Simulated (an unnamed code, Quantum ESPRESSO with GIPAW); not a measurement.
**CH5NO2: NMR parameters from first principles**

Wanted: NMR shieldings and quadrupolar couplings for each site of CH5NO2.

Program: Quantum ESPRESSO with GIPAW 8.0dev (patched build). Level of theory: DFT, PBEsol, plane-wave PAW (pslibrary 1.0.0 recipes), scalar-relativistic, GIPAW; a patched development version of the program. Results are calculated unless marked as measured.

Most raw output is cut from this account.

## 1. The starting structure

The structure is monoclinic, space group Pc (No. 7). The conventional cell has a = 3.906 Å, b = 4.724 Å, c = 9.183 Å, α = 90.00°, β = 92.89°, γ = 90.00°. Nearest to O lie 1 C at 1.27 Å. N has 4 H at 1.05 to 1.06 Å nearest. Nearest to C lie 1 H at 1.12 Å and 2 O at 1.27 Å. Nearest to H lie 1 C at 1.12 Å. H has 1 N at 1.05 Å nearest. Farther neighbours and most contacts between anions are not listed.

The cell is a computed entry of the Materials Project; it need not be the form that is stable at ambient conditions.

This structure had its atoms relaxed beforehand (DFT, PBEsol, plane-wave PAW (pslibrary 1.0.0 recipes), Quantum ESPRESSO with GIPAW), starting from the database entry, since shieldings follow bond lengths closely.

## 2. Ground state

First the ground state. The response equations take the occupied wavefunctions as exact, so conv_thr is set much tighter than for an energy. No empty states are asked for: the response is solved without them. The mesh has a spacing of 0.45 Å⁻¹ at most. The PAW files were made with ld1.x from the pslibrary 1.0.0 recipes, with GIPAW reconstruction switched on.

scf.in

```
&control
  calculation = 'scf'
  prefix = 'x'
  outdir = './tmp/'
  pseudo_dir = './'
/
&system
  ibrav = 0
  nat = 18
  ntyp = 4
  ecutwfc = 55
  ecutrho = 340
  nbnd = 26
/
&electrons
  conv_thr = 1.0d-10
  mixing_beta = 0.7
  electron_maxstep = 100
/
ATOMIC_SPECIES
  O 15.999 O.pbesol-n-kjpaw_psl.1.0.0-gipaw.UPF
  N 14.007 N.pbesol-n-kjpaw_psl.1.0.0-gipaw.UPF
  C 12.011 C.pbesol-n-kjpaw_psl.1.0.0-gipaw.UPF
  H 1.008 H.pbesol-kjpaw_psl.1.0.0-gipaw.UPF
CELL_PARAMETERS angstrom
  3.90613500 0.00000000 0.00000000
  0.00000000 4.72357100 0.00000000
  -0.46285800 0.00000000 9.17083100
ATOMIC_POSITIONS crystal
  O 0.36341960 0.58471120 0.56315725
  O 0.36341960 0.41528880 0.06315725
  O 0.64041343 0.86209530 0.72961985
  O 0.64041343 0.13790470 0.22961985
  N 0.99848130 0.08564325 0.50001496
  N 0.99848130 0.91435675 1.00001496
  C 0.50101804 0.63124875 0.68869794
  C 0.50101804 0.36875125 0.18869794
  H 0.49891146 0.54473737 0.27008116
  H 0.16644532 0.08825369 0.99946457
  H 0.13765133 0.72791404 0.02748902
  H 0.86265321 0.89014835 0.89809391
  H 0.49891146 0.45526263 0.77008116
  H 0.82830531 0.96387619 0.08188035
  H 0.16644532 0.91174631 0.49946457
  H 0.86265321 0.10985165 0.39809391
  H 0.13765133 0.27208596 0.52748902
  H 0.82830531 0.03612381 0.58188035
K_POINTS automatic
  4 3 2 1 1 1
```

The run is started by

```
> mpirun -np 4 pw.x -nk 4 -in scf.in > scf.out
```

Hardware: 4 MPI ranks of Arm Neoverse V1, shared host.

It converged in 38 cycles to an estimated accuracy of 6e-11 Ry, on 8 irreducible k-points.

## 3. Shieldings

The job finds the current that a weak uniform field induces (applied as a long wave, q_gipaw) and the field that this current makes at each nucleus. On atoms with p or d valence electrons much of the paramagnetic part arises close to the nucleus, where the PAW partial waves rebuild the true states. pawproj makes the reconstruction use the PAW data sets' own projectors.

nmr.in

```
&inputgipaw
  job = 'nmr'
  prefix = 'x'
  tmp_dir = './tmp/'
  restart_mode = 'from_scratch'
  verbosity = 'low'
  q_gipaw = 0.01
  spline_ps = .true.
  conv_threshold = 1.0d-11
  use_nmr_macroscopic_shape = .false.
  pawproj(1) = .true.
  pawproj(2) = .true.
  pawproj(3) = .true.
  pawproj(4) = .true.
/
```

The run is started by

```
> mpirun -np 4 gipaw.x -in nmr.in > nmr.out
```

The f-sum rule is met to 0.0057 of 50.4 (0.01 %). Converged shieldings require that this miss be small, but a small miss does not prove them. This build smooths some augmentation functions of the files as it reads them, which, it says, moves results; by how much was not measured here.

From the symmetric part of each tensor, with principal values σ11 ≤ σ22 ≤ σ33: σ_iso is their mean, the span is σ33 − σ11 and the skew 3(σ_iso − σ22)/span. (gipaw.x prints an anisotropy in another convention.)

```tsv
site	atom no.	atoms in cell	σ_iso (ppm)	span (ppm)	skew
O(1)	1	2	-61.8	444.9	0.22
O(2)	3	2	-60.3	438.8	0.20
N	5	2	202.3	8.1	0.33
C	7	2	-8.1	152.2	0.01
H(1)	9	2	15.97	7.99	-0.39
H(2)	10	2	17.19	24.52	0.94
H(3)	11	2	15.50	26.33	0.90
H(4)	12	2	15.48	27.35	0.96
H(5)	14	2	16.63	24.95	0.89
```

The macroscopic shape term is switched off. For a spherical sample the valence susceptibility of this run would add about 5 ppm to every site, a rough estimate, since the susceptibility converges slowly and lacks part of the PAW terms. Differences within the crystal don't depend on it, but shieldings of different compounds can't be compared to better than a few ppm without it.

In this run the largest span is that of O(1) (site symmetry 1), with principal values -267.9, -94.5 and 177.0 ppm.

How the isotropic values are made up (ppm). The core part is that of the free atom's core; bare is the current of the smooth valence states; the last two are what the PAW spheres add to the diamagnetic and the paramagnetic current:

```tsv
site	core	bare	reconstruction, dia	reconstruction, para
O(1)	270.5	-20.2	17.5	-329.6
O(2)	270.5	-19.8	17.6	-328.6
N	235.2	42.1	7.5	-82.5
C	200.0	-84.3	4.4	-128.2
H(1)	0.0	14.9	1.1	0.0
H(2)	0.0	16.2	1.0	0.0
H(3)	0.0	14.6	0.9	0.0
H(4)	0.0	14.5	0.9	0.0
H(5)	0.0	15.7	1.0	0.0
```

## 4. Field gradients

2H, 17O and 14N have a quadrupole moment, which couples to the field gradient and broadens the lines. The gradient is a property of the ground-state density and needs no response; it is taken from a second code that counts the whole PAW charge. C_Q = eQV_zz/h, with Q = 0.00285783 barn for 2H, -0.02558 barn for 17O, 0.02044 barn for 14N.

This step: DFT, PBEsol, plane-wave PAW, default files (PAW set soft_2), scalar-relativistic, field gradients (unnamed code), on the same atoms.

input.yaml

```yaml
crystal:
  lattice:
    - [3.906135, 0.0, 0.0]
    - [0.0, 4.723571, 0.0]
    - [-0.462858, 0.0, 9.170831]
  atoms:
    - { symbol: O, position: [0.3634196002, 0.584711199, 0.5631572469] }
    - { symbol: O, position: [0.3634196002, 0.415288801, 0.0631572469] }
    - { symbol: O, position: [0.6404134317, 0.8620953011, 0.7296198457] }
    - { symbol: O, position: [0.6404134317, 0.1379046989, 0.2296198457] }
    - { symbol: "N", position: [0.9984813035, 0.0856432479, 0.5000149624] }
    - { symbol: "N", position: [0.9984813035, 0.9143567521, 1.0000149624] }
    - { symbol: C, position: [0.5010180368, 0.6312487501, 0.6886979434] }
    - { symbol: C, position: [0.5010180368, 0.3687512499, 0.1886979434] }
    - { symbol: H, position: [0.4989114601, 0.544737374, 0.2700811569] }
    - { symbol: H, position: [0.1664453229, 0.0882536946, 0.9994645699] }
    - { symbol: H, position: [0.1376513255, 0.7279140352, 0.0274890195] }
    - { symbol: H, position: [0.8626532118, 0.8901483514, 0.8980939095] }
    - { symbol: H, position: [0.4989114601, 0.455262626, 0.7700811569] }
    - { symbol: H, position: [0.8283053075, 0.9638761863, 0.0818803457] }
    - { symbol: H, position: [0.1664453229, 0.9117463054, 0.4994645699] }
    - { symbol: H, position: [0.8626532118, 0.1098516486, 0.3980939095] }
    - { symbol: H, position: [0.1376513255, 0.2720859648, 0.5274890195] }
    - { symbol: H, position: [0.8283053075, 0.0361238137, 0.5818803457] }
kpoints:
  mp_grid: { grid: [5, 4, 2] }
scf:
  occupations: { method: fixed }
hamiltonian:
  xc: pbesol
  pseudopotentials: { kind: paw, frozen_core: stored }
output:
  forces: false
  stress: false
  efg:
    quadrupole_moments_barn: { O: -0.02558, "N": 0.02044, H: 0.00285783 }
```

The run is started by

```
> dft run input.yaml --threads 4 --pin off --max-ram 16384MiB --backend cpu --events-out ev --progress --plain --runs-dir out
```

Wall time 3 s (4 threads); peak memory 0.45 GiB.

Among nuclei of half-integer spin the second-order effect is largest for 17O on O(1) (spin 5/2, C_Q 7.21 MHz): at 9.4 T it moves the centre of gravity of the MAS line by -115 ppm from δ_iso, and by a quarter of that at twice the field, by δ_Q = −(3/40)(C_Q/ν0)²(1 + η²/3)[I(I+1) − 3/4]/[I²(2I−1)²] × 10⁶ ppm with ν0 = 54.3 MHz.

## 5. From shieldings to shifts

Spectra are read against a reference compound, and shifts rise as shieldings fall. A slope other than one corrects for the functional's tendency to overstate or understate differences of shielding. For ¹H and ⁷Li, with little paramagnetic shielding, slope and scatter come mostly from geometry, vibration and the shape term.

To turn shieldings into shifts, lines fitted to measured solids are used. 13C: δ = (162.2 − σ), zero at TMS, fitted to 6 measured values, from C, KHCO3, Li2CO3, MgCO3, Na2CO3 and SiC, with a scatter of 0.77 ppm r.m.s., on σ without the shape term; 1H: δ = (29.71 − σ) / 1.204, zero at TMS, fitted to 11 measured values, from Ca(BH4)2, Ca(OH)2, CsH2PO4, LiBH4, LiH, MgH2, NaH, NaOH and NH4H2PO4, with a scatter of 0.61 ppm r.m.s., with σ taken with the shape term of a sphere (5.4 ppm here). Kinds of site that fitted badly were split off after the misses were seen, so the scatter is that of the points kept.

Covalently bonded atoms count as neighbours within 1.18 times the sum of their radii. Otherwise a cation's neighbours lie within 1.2 times its shortest bond (1.3 for large cations, each anion's radius taken off where they differ), and an anion's are the cations that count it.

```tsv
site	atom no.	atoms in cell	surroundings	bonds (Å)	δ_iso (ppm)	C_Q (MHz)	η_Q
O(1)	1	2	bound to C	1.266	-	7.21	0.52
O(2)	3	2	bound to C	1.267	-	7.16	0.54
N	5	2	bound to H4	1.05 to 1.06	-	0.10	0.83
C	7	2	CO2H	1.12 to 1.27	170.4	-	-
H(1)	9	2	bound to C	1.118	6.94	0.165	0.04
H(2)	10	2	bound to N, H bond to O at 1.81 Å	1.051	5.93	0.170	0.02
H(3)	11	2	bound to N, H bond to O at 1.74 Å	1.059	7.34	0.152	0.01
H(4)	12	2	bound to N, H bond to O at 1.74 Å	1.058	7.35	0.153	0.01
H(5)	14	2	bound to N, H bond to O at 1.78 Å	1.055	6.39	0.163	0.01
```

The 2 O sites spread over 1.6 ppm in shielding, from O(1) (least shielded) to O(2). The 5 H sites spread over 1.71 ppm in shielding, from H(4) (least shielded) to H(2).

Simulated spectrum: 13C MAS at 8 kHz, 7.05 T (75.5 MHz), lines broadened by 0.8 ppm; rigid lattice, with dipolar and J couplings left out. Its lines over 1.5 % of the strongest:

```tsv
δ (ppm)	area
276.3	0.05
170.4	1.00
64.4	0.05
```

Spinning sidebands lie 106.0 ppm apart.

Simulated spectrum: 1H MAS at 100 kHz, 9.4 T (400.2 MHz), lines broadened by 0.5 ppm; rigid lattice, with dipolar and J couplings left out. Lines over 1.5 % of the strongest (ppm: area): 7.34: 1.00, 6.94: 0.50, 6.39: 0.50, 5.93: 0.50.

At this broadening the 5 sites give 2 resolved isotropic lines.

## 6. Result

Each row names what was changed: another functional shows how far the paramagnetic term hangs on the exchange-correlation form.

Changes of σ_iso (ppm) against the run above (PBEsol, cutoffs 55 and 340 Ry, mesh 4×3×2).

```tsv
run	f-sum miss	O(1)	O(2)	N	C	H(1)	H(2)	H(3)
LDA	0.0060	-13.7	-13.8	-2.1	-6.2	-0.32	-0.26	-0.24
```

## 7. What came out

```json
{
  "13C shift": "170.4 ppm",
  "1H shift": "7.35, 7.34, 6.94, 6.39, 5.93 ppm",
  "2H size of C_Q": "0.153, 0.152, 0.165, 0.163, 0.170 MHz",
  "17O shielding without shape term": "-61.8, -60.3 ppm",
  "17O size of C_Q": "7.21, 7.16 MHz",
  "15N shielding without shape term": "202.3 ppm",
  "14N size of C_Q": "0.10 MHz"
}
```

13C has one site (CO2H), with isotropic shift 170.4 ppm. 1H has 5 sites, in the ratio 1:1:1:1:1: H(4) (bound to N, H bond to O at 1.74 Å) at a shift of 7.35, H(3) (bound to N, H bond to O at 1.74 Å) at a shift of 7.34, H(1) (bound to C) at a shift of 6.94, H(5) (bound to N, H bond to O at 1.78 Å) at a shift of 6.39 and H(2) (bound to N, H bond to O at 1.81 Å) at a shift of 5.93 ppm. The closest two lie 0.019 ppm apart, less than the scatter of the reference line; errors within one crystal cancel in part, but their order is not certain. A finer mesh and a higher cutoff were not carried through on these files. The largest change with the functional is 13.8 ppm in absolute shielding; part of that drops out once each functional has its own reference line. Hydrogen's values are less sure: spans of ¹H carry errors of some ppm on PAW files, the bulk susceptibility matters on its narrow scale, and it is treated as a fixed classical nucleus at 0 K. In PBE checks against another PAW code, field gradients made this way came out (cores as stored) 4 to 9 % larger on O (three silicas and corundum) and 6 % smaller on Al (corundum alone). Groups such as NH4 often reorient fast at room temperature, which averages anisotropies and couplings that this rigid-lattice calculation keeps whole. This build of gipaw.x prints that it is not audited and that its numbers are no references by themselves. It also reports spline_ps as false although the input sets it; why was not traced. The field gradients use PAW files made for PBE.

[Logs are printed without paths, hosts, clocks, repeated set-up lines and the standing remarks that a program may print on its own settings, such as how far it seeks lower states.]

[Hosts, paths, dates, database ids (printed as entryN), source tags and the programs' standing remarks are cut or masked in the printed files.]

[Where no reference line passes its bar on scatter, no shift is given, so a measured shift of this compound may stand uncompared.]
